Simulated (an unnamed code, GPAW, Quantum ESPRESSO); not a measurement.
# Bands by layer and vacuum level of the (001) face of ZrGeTe (12-atom slab), part 8 of 10

Aim: the bands that angle-resolved photoemission would see on the (001) face of ZrGeTe (12-atom slab), and the vacuum level.

From the literature, measured:
- Band energy, surface-state Dirac point at X-bar, binding energy below the Fermi level, approximate: 400 meV (ARPES; single crystal cleaved in situ, measured at 15-20 K; surface-state feature, needs a slab calculation; position relative to the Fermi level depends on sample doping). “Observation of Gapless Dirac Surface States in ZrGeTe”, 2017, arxiv:1711.08011.
- Spin–orbit splitting, Rashba momentum splitting of the floating surface state at X-bar along M-X-M: 0.015 A-1 (ARPES, second derivative of intensity; (001) surface of a vapor-transport-grown single crystal; 80 K; only a trace of splitting, seen in second-derivative ARPES intensity; compared in the paper with a calculated momentum offset of 0.0146 A-1). “Dirac Nodal Line and Rashba Splitting Surface States in Nonsymmorphic ZrGeTe”, 2019, arxiv:1912.07002.

unnamed code, Quantum ESPRESSO 7.5 and GPAW 26.7.0; DFT, LDA, plane-wave PAW, default files, scalar-relativistic (the session's first sound run).

So far, work function, upper face (eV): step 3 (relaxing the atoms, LDA) 4.96; step 4 (bands by layer, LDA) 4.84; step 5 (with spin–orbit coupling, LDA spin-orbit) 4.83; step 8 (Quantum ESPRESSO: planar potential) 4.85.

**11. GPAW, plane waves**

This step: DFT, LDA, PAW datasets of GPAW, plane waves, scalar-relativistic (GPAW 26.7.0).

GPAW, with its own PAW datasets and plane waves, is a further check on the main run's cell.

Contents of run.py:

```python
import json
import numpy as np
from ase import Atoms
from ase.parallel import paropen
from gpaw import GPAW, PW, FermiDirac, Mixer, MixerDif, setup_paths

atoms = Atoms(['Te', 'Zr', 'Ge', 'Ge', 'Zr', 'Te', 'Te', 'Zr', 'Ge', 'Ge', 'Zr', 'Te'],
              cell=[[3.866, 0.0, 0.0], [0.0, 3.866, 0.0], [0.0, 0.0, 30.996656]],
              scaled_positions=[[0.5, 1.0, 0.743468], [1.0, 0.5, 0.704812], [0.5, 0.5, 0.637543], [1.0, 1.0, 0.637543], [0.5, 1.0, 0.569632], [1.0, 0.5, 0.535509], [0.5, 1.0, 0.464491], [1.0, 0.5, 0.430368], [0.5, 0.5, 0.362457], [1.0, 1.0, 0.362457], [0.5, 1.0, 0.295188], [1.0, 0.5, 0.256532]],
              pbc=(True, True, True))
params = dict(mode=PW(420),
              xc='LDA',
              kpts={'size': (8, 8, 1), 'gamma': True},
              occupations=FermiDirac(0.02),
              nbands=-15,
              maxiter=200,
              txt='gs.txt',
              mixer=Mixer(0.05, 8, 80))
atoms.calc = calc = GPAW(**params)
atoms.get_potential_energy()
ef = calc.get_fermi_level()
nk, ns = len(calc.get_ibz_k_points()), calc.get_number_of_spins()
out = dict(free=atoms.get_potential_energy(force_consistent=True), ef=ef, nel=calc.get_number_of_electrons(), cell=atoms.cell[:], frac=atoms.get_scaled_positions(wrap=False),
           eig=[[calc.get_eigenvalues(k, s) for k in range(nk)] for s in range(ns)], forces=atoms.get_forces(apply_constraint=False))
out['v'] = calc.get_electrostatic_potential().mean(axis=(0, 1))
out['site_potential'] = calc.get_atomic_electrostatic_potentials()
dos = calc.dos(shift_fermi_level=False)
e = ef + np.arange(-30, 12, 0.05)
out['e'], out['dos'] = e - ef, dos.raw_dos(e, width=0.12)
kpts = [[0.5, 0.5, 0.0], [0.464286, 0.464286, 0.0], [0.428571, 0.428571, 0.0], [0.392857, 0.392857, 0.0], ..., [0.5, 0.45, 0.0]]  # list cut here
bands = calc.fixed_density(kpts=kpts, symmetry='off', txt='bands.txt', convergence={'bands': -3})
out['band_e'] = [[bands.get_eigenvalues(k, s) for k in range(len(kpts))] for s in range(ns)]
bands.write('bands.gpw', mode='all')
with paropen('out.json', 'w') as f:
    json.dump(out, f, default=lambda a: a.tolist())
```

Run with:

```
$ OMP_NUM_THREADS=1 mpirun -n 4 gpaw python run.py > run.log
```

The log of the run:

```text
__  _  _
 | _ |_)|_||  |
 |__||  | ||/\| - 26.7.0

units:  Angstrom and eV
cores:  4
OpenMP: True

Versions:

Paths:

Git-hashes:

OMP_NUM_THREADS: 1

Environment variables:
  GPAW_CPUPY:          False
  GPAW_DEBUG:          False
  GPAW_MPI_BACKEND:    cgpaw
  GPAW_MPI_OPTIONS:    None
  GPAW_NO_C_EXTENSION: False
  GPAW_NO_GPU_MPI:     False
  GPAW_TRACE:          False
  GPAW_USE_GPUS:       False

Input parameters:
  mode=PW(ecut=420.0),
  kpts=MonkhorstPack(size=(8, 8, 1), gamma=True),
  maxiter=200,
  mixer=Pulay(name='pulay', nmaxold=8, beta=0.05, weight=80, sigma=0.015, g_ss=None),
  nbands=-15,
  occupations=Occupations(name='fermi-dirac', width=0.02, fixmagmom=False),
  xc=XC(name='LDA')

Diagonalizing LCAO Hamiltonian
Converting LCAO to pw mode
   .--------.
  /|        |
 * |        |
 | |        |
 | |        |
 | |        |
 | |        |
 | |        |
 | |        |
 | |        |
 | |        |
 | |        |
 |Zr Te     |
 | |        |
 | |        |
 | |   Ge   |
 Ge|        |
 | |        |
 | | Zr     |
 |Te        |
 | |        |
 | |        |
 | | Te     |
 |Zr        |
 | |        |
 | |   Ge   |
 Ge|        |
 | |        |
 | |        |
 |Te Zr     |
 | |        |
 | |        |
 | |        |
 | |        |
 | |        |
 | |        |
 | |        |
 | |        |
 | .--------.
 |/        /
 *--------*

Atoms  # Å, Bohr magnetons
|    | symbol |        x |        y |         z |    initial magnetic moments |
|----|--------|----------|----------|-----------|-----------------------------|
|  0 |     Te | 1.933000 | 3.866000 | 23.045022 | ( 0.0000,  0.0000,  0.0000) |
|  1 |     Zr | 3.866000 | 1.933000 | 21.846815 | ( 0.0000,  0.0000,  0.0000) |
|  2 |     Ge | 1.933000 | 1.933000 | 19.761701 | ( 0.0000,  0.0000,  0.0000) |
|  3 |     Ge | 3.866000 | 3.866000 | 19.761701 | ( 0.0000,  0.0000,  0.0000) |
|  4 |     Zr | 1.933000 | 3.866000 | 17.656687 | ( 0.0000,  0.0000,  0.0000) |
|  5 |     Te | 3.866000 | 1.933000 | 16.598988 | ( 0.0000,  0.0000,  0.0000) |
|  6 |     Te | 1.933000 | 3.866000 | 14.397668 | ( 0.0000,  0.0000,  0.0000) |
|  7 |     Zr | 3.866000 | 1.933000 | 13.339969 | ( 0.0000,  0.0000,  0.0000) |
|  8 |     Ge | 1.933000 | 1.933000 | 11.234955 | ( 0.0000,  0.0000,  0.0000) |
|  9 |     Ge | 3.866000 | 3.866000 | 11.234955 | ( 0.0000,  0.0000,  0.0000) |
| 10 |     Zr | 1.933000 | 3.866000 |  9.149841 | ( 0.0000,  0.0000,  0.0000) |
| 11 |     Te | 3.866000 | 1.933000 |  7.951634 | ( 0.0000,  0.0000,  0.0000) |

Unit cell  # Å
| periodic |        x |        y |         z |   lengths |    angles |
|----------|----------|----------|-----------|-----------|-----------|
|      yes | 3.866000 | 0.000000 |  0.000000 |  3.866000 | 90.000000 |
|      yes | 0.000000 | 3.866000 |  0.000000 |  3.866000 | 90.000000 |
|      yes | 0.000000 | 0.000000 | 30.996656 | 30.996656 | 90.000000 |

Number of symmetries: 8
Symmetry operations  # r_c * U_cc + t_c -> r_c
|   | kind |            matrix            |
|---|------|------------------------------|
| 0 |  E   |  1, 0, 0,  0, 1, 0,  0, 0, 1 |
| 1 |  σ   |  1, 0, 0,  0,-1, 0,  0, 0, 1 |
| 2 |  C2  |  0, 1, 0,  1, 0, 0,  0, 0,-1 |
| 3 |  S4  |  0, 1, 0, -1, 0, 0,  0, 0,-1 |
| 4 |  S4  |  0,-1, 0,  1, 0, 0,  0, 0,-1 |
| 5 |  C2  |  0,-1, 0, -1, 0, 0,  0, 0,-1 |
| 6 |  σ   | -1, 0, 0,  0, 1, 0,  0, 0, 1 |
| 7 |  C2  | -1, 0, 0,  0,-1, 0,  0, 0, 1 |

BZ-sampling:
  Number of BZ points: 64
  Number of IBZ points: 15

  Monkhorst-Pack size: [8, 8, 1]
  Monkhorst-Pack shift: [0.0625, 0.0625, 0.0]

K-points  # in reciprocal-cell coordinates
|     |                                coordinates |     weight |
|-----|--------------------------------------------|------------|
|   0 | (  0.00000000,   0.00000000,   0.00000000) | 0.01562500 |
|   1 | (  0.12500000,   0.00000000,   0.00000000) | 0.06250000 |
|   2 | (  0.12500000,   0.12500000,   0.00000000) | 0.06250000 |
|   3 | (  0.25000000,   0.00000000,   0.00000000) | 0.06250000 |
|   4 | (  0.25000000,   0.12500000,   0.00000000) | 0.12500000 |
|   5 | (  0.25000000,   0.25000000,   0.00000000) | 0.06250000 |
|   6 | (  0.37500000,   0.00000000,   0.00000000) | 0.06250000 |
|   7 | (  0.37500000,   0.12500000,   0.00000000) | 0.12500000 |
|   8 | (  0.37500000,   0.25000000,   0.00000000) | 0.12500000 |
|   9 | (  0.37500000,   0.37500000,   0.00000000) | 0.06250000 |
| ... |                                            |            |
|  14 | (  0.50000000,   0.50000000,   0.00000000) | 0.01562500 |

Plane wave coefficients: 9119
Cutoff: 420.0 eV

Spin-components: 1 (collinear spins)
Bands:           59
Projectors:      64
Spin-degeneracy: 2
Datatype:        complex128

  Storage: CPU
  Wave functions: 129_125_040 bytes (32_281_260 per core)
  Projectors: 80_976_720 bytes (20_244_180 per core)

Parallelization:
  kpt:    4
  domain: 1
  band:   1

Density:
  Valence electrons: 88.0
  Components: 1
  Grid points: [ 20  20 147]
  Charge: 0.0  # |e|

Potential:
  Grid points: [ 20  20 147]

species:
  Te:
    name:    Tellurium
    Z:       52.0
    valence: 6
    core:    46
    charge:  0.0  # [|e|]
    file:    Te.LDA.gz
    compensation charges:
      type: gauss
      rc: 0.36  # [Å]
      lmax: 2
    cutoffs:
      filter: 2.09  # [Å]
      core: 3.17  # [Å]
    projectors
    | kind |    occ | energy [eV] | rcut [Å] |
    |------|--------|-------------|----------|
    |   5s |  2.000 |     -15.337 |    1.180 |
    |   5p |  4.000 |      -6.113 |    1.196 |
    |    s |        |      11.875 |    1.180 |
    |    p |        |      21.098 |    1.196 |
    |    d |        |       0.000 |    1.238 |

    Using partial waves for Te as LCAO basis

  Zr:
    name:    Zirconium
    Z:       40.0
    valence: 12
    core:    28
    charge:  0.0  # [|e|]
    file:    Zr.LDA.gz
    compensation charges:
      type: gauss
      rc: 0.40  # [Å]
      lmax: 2
    cutoffs:
      filter: 2.39  # [Å]
      core: 1.59  # [Å]
    projectors
    | kind |    occ | energy [eV] | rcut [Å] |
    |------|--------|-------------|----------|
    |   4s |  2.000 |     -54.491 |    1.323 |
    |   5s |  2.000 |      -4.587 |    1.323 |
    |   4p |  6.000 |     -32.510 |    1.334 |
    |   5p |  0.000 |      -1.548 |    1.334 |
    |   4d |  2.000 |      -3.736 |    1.244 |
    |    d |        |      23.475 |    1.244 |

    Using partial waves for Zr as LCAO basis

  Ge:
    name:    Germanium
    Z:       32.0
    valence: 4
    core:    28
    charge:  0.0  # [|e|]
    file:    Ge.LDA.gz
    compensation charges:
      type: gauss
      rc: 0.32  # [Å]
      lmax: 2
    cutoffs:
      filter: 1.77  # [Å]
      core: 3.42  # [Å]
    projectors
    | kind |    occ | energy [eV] | rcut [Å] |
    |------|--------|-------------|----------|
    |   4s |  2.000 |     -11.940 |    1.005 |
    |   4p |  2.000 |      -4.047 |    1.005 |
    |    s |        |      15.272 |    1.005 |
    |    p |        |      23.164 |    1.005 |
    |    d |        |       0.000 |    1.005 |

    Using partial waves for Ge as LCAO basis

Reference energy: -1357767.506212  # eV

eigensolver:
  PPCG
  Converge bands: occupied
  niter=2

density mixing:
  Pulay-Mixer
  Linear mixing parameters: 0.05
  Old densities: 8
  Fourier metric: weight=80, sigma=0.015

occupation numbers:
  Fermi-Dirac:
    width: 0.0200  # eV

poisson solver:
  ecut: 3360.0  # eV

xc functional:
  name: None

convergence criteria:
- Maximum [total energy] change in last 3 cyles: 0.0005 eV / valence electron
- Maximum integral of absolute [dens]ity change: 0.0001 electrons / valence electron
- Maximum integral of absolute [eigenst]ate change: 4e-08 eV^2 / valence electron
maximum number of iterations: 200

SCF iterations
|iter     |      energy | eigst |  dens |
|---------|-------------|-------|-------|
|iter:   1|  -80.145894 | +0.13 |       |
|iter:   2|  -79.661147 | -1.13 | -1.18 |
|iter:   3|  -79.057439 | -1.15 | -1.22 |
|iter:   4|  -79.025162 | -2.22 | -1.33 |
|iter:   5|  -78.863330 | -1.80 | -1.36 |
|iter:   6|  -78.799690 | -2.22 | -1.60 |
|iter:   7|  -78.792395 | -2.52 | -1.82 |
|iter:   8|  -78.782602c| -2.91 | -2.00 |
|iter:   9|  -78.784958c| -2.86 | -2.27 |
|iter:  10|  -78.780911c| -2.91 | -2.45 |
|iter:  11|  -78.780008c| -3.71 | -2.71 |
|iter:  12|  -78.779942c| -4.81 | -3.10 |
|iter:  13|  -78.779895c| -4.89 | -3.21 |
|iter:  14|  -78.779864c| -5.27 | -3.32 |
|iter:  15|  -78.779864c| -6.27 | -3.89 |
|iter:  16|  -78.779864c| -6.73 | -3.93 |
|iter:  17|  -78.779864c| -6.88 | -4.15c|
|iter:  18|  -78.779863c| -7.54c| -4.50c|

Converged in 18 steps
Energy contributions relative to reference atoms: (reference = -1357767.506212)

Energy contributions:
  Kinetic:          95.391577
  Coulomb:         -92.227674
  Zero:              1.586085
  External:          0.000000
  Xc:              -83.526990
  Entropy:          -0.005724
  Spinorbit:         0.000000
  ----------------------------
  Free energy:     -78.782725
  Extrapolated:    -78.779863

dipole moment: (-86.731419, -86.731419, 0.002121)  # |e|*Ang

Fermi level: 2.985
Eigenvalues  # (at kpt = [0.000, 0.000, 0.000])
| band index |      eig [eV] | occ [0-2] |
|------------|---------------|-----------|
|          0 |       -46.297 |     2.000 |
|        ... |               |           |
|         36 |         1.359 |     2.000 |
|         37 |         1.577 |     2.000 |
|         38 |         1.577 |     2.000 |
|         39 |         1.605 |     2.000 |
|         40 |         1.605 |     2.000 |
|         41 |         1.940 |     2.000 |
|         42 |         1.940 |     2.000 |
|         43 |         2.534 |     2.000 |
|         44 |         3.041 |     0.116 |
|         45 |         3.208 |     0.000 |
|         46 |         3.255 |     0.000 |
|         47 |         3.990 |     0.000 |
|         48 |         4.033 |     0.000 |
|         49 |         4.292 |     0.000 |
|         50 |         4.293 |     0.000 |
|         51 |         4.568 |     0.000 |
|        ... |               |           |
|         58 |         6.963 |     0.000 |

No gap
No difference between direct/indirect transitions

Forces  # eV/Ang
|       x |       y |        z |
|---------|---------|----------|
| 0.00000 | 0.00000 | -0.07380 |  # Te   0
| 0.00000 | 0.00000 |  0.05725 |  # Zr   1
| 0.00000 | 0.00000 | -0.00309 |  # Ge   2
| 0.00000 | 0.00000 | -0.00308 |  # Ge   3
| 0.00000 | 0.00000 | -0.03859 |  # Zr   4
| 0.00000 | 0.00000 | -0.46261 |  # Te   5
| 0.00000 | 0.00000 |  0.46261 |  # Te   6
| 0.00000 | 0.00000 |  0.03859 |  # Zr   7
| 0.00000 | 0.00000 |  0.00309 |  # Ge   8
| 0.00000 | 0.00000 |  0.00308 |  # Ge   9
| 0.00000 | 0.00000 | -0.05725 |  # Zr  10
| 0.00000 | 0.00000 |  0.07380 |  # Te  11

  Init:     2.110  #
  Forces:   0.835  #

Max RSS: 489.820  # MiB
```

Hardware: 4 MPI ranks of Arm Neoverse V1, shared host.

This step gave:

```yaml
free_energy: -78.7827 eV
fermi_energy: 2.985 eV
work_function_upper_face: 4.848 eV
work_function_lower_face: 4.848 eV
dos_at_the_fermi_level: 2.639 states/eV/cell
```

A(k,E), total over k along the path and E. Zero: Fermi level.

Ten even steps from '0' (0.1 eV⁻¹) to '9' (8.9 eV⁻¹), each cell a mean:
```
22335544457888876567554212334443322
22233454346556666653321111332233222
00001124434653335755432233113210000
00000001343344444333454211231000000
00000000343222322222234434210000000
00000002224322322223333696210000000
00001134333555554333456657642110000
12234465444467877776675444754443221
87655443323575556678743333485555678
33333433346877678765556665447544333
22344545676456765654445544554543322
55436556644444333243322344456553455
45577654344432223333211111234766654
55674334432112221113321000011375555
22433443321124442101232111123346422
45433333322132123222123333221111554
54322221112421112311101211222222245
22221100013100000210111222221122222
00000000120000000020000000000000000
00000001200000000002000000000000000
00000122000000000000200000000000000
10112210000000000000110000000000001
```
Columns: k along the path (Å⁻¹) from 0 to 2.77; rows upwards: E (eV) from -7.7 to 1.77.

Peaks of A(k,E) at the labelled points: for each region the eleven nearest the zero at most, each over 6 % of that point's highest, and the highest may be left out; weight and spread sum the levels within three half widths or 0.3 eV, so near peaks share levels. Peaks of the spectral function, the first 40 of 60 rows:

```csv
point,weight on,E (eV),A (1/eV),weight near the peak,rms spread of levels (eV)
M,total,-5.58,4.558,6,0.242
M,total,-5.2,5.694,6,0.242
M,total,-3.96,7.245,6,0.267
M,total,-3.36,5.339,8,0.366
M,total,-1.94,9.341,6,0.047
M,total,1.36,3.764,2,0
M,top,-5.02,0.381,0.2,0.108
M,top,-3.96,3.221,1.997,0.014
M,top,-1.96,2.207,1.438,0.049
M,top,1.36,1.19,0.68,0
M,middle,-5.6,3.243,2.28,0.143
M,middle,-3.36,3.782,3.189,0.137
M,middle,-1.92,0.614,0.31,0.037
M,middle,1.38,0.627,0.262,0
Γ,total,-5.5,1.896,1,0
Γ,total,-4.46,5.16,3,0.023
Γ,total,-3.84,2.589,2,0.301
Γ,total,-2.62,8.675,9,0.314
Γ,total,-2.12,5.34,8,0.353
Γ,total,-1.4,8.555,7,0.195
Γ,total,-0.46,3.016,4,0.46
Γ,total,0.22,4.899,3,0.092
Γ,total,1.62,9.041,8,0.216
Γ,top,-4.44,0.749,0.419,0.023
Γ,top,-3.84,0.679,0.614,0.298
Γ,top,-2.62,0.99,0.969,0.281
Γ,top,-2.08,1.048,0.914,0.354
Γ,top,-1.4,3.145,2.073,0.094
Γ,top,-0.46,0.416,0.344,0.416
Γ,top,0.14,0.684,0.483,0.247
Γ,top,1.34,2.122,2.133,0.172
Γ,top,1.62,2.221,2.129,0.171
Γ,middle,-5.52,0.963,0.572,0
Γ,middle,-4.44,0.517,0.237,0.024
Γ,middle,-3.8,0.529,0.164,0
Γ,middle,-3.02,2.868,2.343,0.203
Γ,middle,-2.12,1.331,1.441,0.322
Γ,middle,-1.04,2.983,2.365,0.291
Γ,middle,-0.46,1.236,2.401,0.387
Γ,middle,0.24,2.018,1.226,0.087
```

The planar mean, electrostatic potential oscillates, so the rows of the table below give means over windows of 1 Å about each position, cut where the curve ends. Its maxima inside the range that stand out by 2 % of the span (Å: eV): 8.6: -11.2, 10.1: -0.958, 12.3: -0.916, 13.8: -13.8, 15.5: 0.0176, 17.2: -13.8, 18.7: -0.916, 20.9: -0.958, 22.4: -11.2. Its minima: 8.0: -15.9, 9.1: -13.6, 11.3: -21.1, 13.5: -14.7, 14.3: -17.0, 16.7: -17.0, 17.5: -14.7, 19.7: -21.1, 21.9: -13.6, 23.0: -15.9.

From the Fermi level. The planar mean, electrostatic potential by z; means over each step:

```csv
z (Å),"planar mean, electrostatic potential (eV)"
0,4.85
1,4.85
2,4.85
3,4.85
4,4.85
5,4.83
6,4.54
7,0.300
8,-13.1
9,-12.0
10,-3.07
11,-14.4
12,-5.09
13,-8.97
14,-15.2
15,-5.89
16,-5.94
17,-15.2
18,-8.92
19,-5.14
20,-14.4
21,-3.08
22,-12.0
23,-13.1
24,0.340
25,4.54
26,4.83
27,4.85
28,4.85
29,4.85
30,4.85
```

The DOS has structure finer than the step of the table below, so its rows give means over 0.5 eV, whole bins alone (the curve runs from -14.6 to 1.5 eV). Peaks (eV: height): -11.50: 8.38, -4.00: 9.54, -3.50: 9.72, -2.20: 12.5, -1.30: 12.4, 0.30: 7.17, 1.10: 8.37.

The DOS by E, zero at the Fermi level; means over each step:

```csv
E (eV),DOS (states/eV/cell)
-14.0,0
-13.5,0.158
-13.0,0.816
-12.5,0.997
-12.0,2.63
-11.5,6.28
-11.0,5.25
-10.5,2.60
-10.0,1.94
-9.5,1.29
-9.0,2.16
-8.5,1.10
-8.0,2.79
-7.5,0.864
-7.0,0.847
-6.5,1.15
-6.0,0.810
-5.5,4.87
-5.0,4.26
-4.5,5.13
-4.0,6.96
-3.5,8.04
-3.0,8.72
-2.5,11.1
-2.0,9.66
-1.5,10.7
-1.0,6.32
-0.5,3.62
0.0,3.28
0.5,4.39
1.0,7.43
```

Levels are drawn here with a half width of 0.2 eV, so heights of A(k,E) don't compare between steps with other widths.

(Continued in part 9 of 10.)

[Logs are printed without paths, hosts, clocks, repeated set-up lines and the standing remarks that a program may print on its own settings, such as how far it seeks lower states.]

[Hosts, paths, dates, database ids (printed as entryN), source tags and the programs' standing remarks are cut or masked in the printed files.]

[Maps of the electrostatic potential energy from the unnamed code leave out the sawtooth potential of an applied field or a dipole correction, so their vacuum need not be flat; work functions include it.]
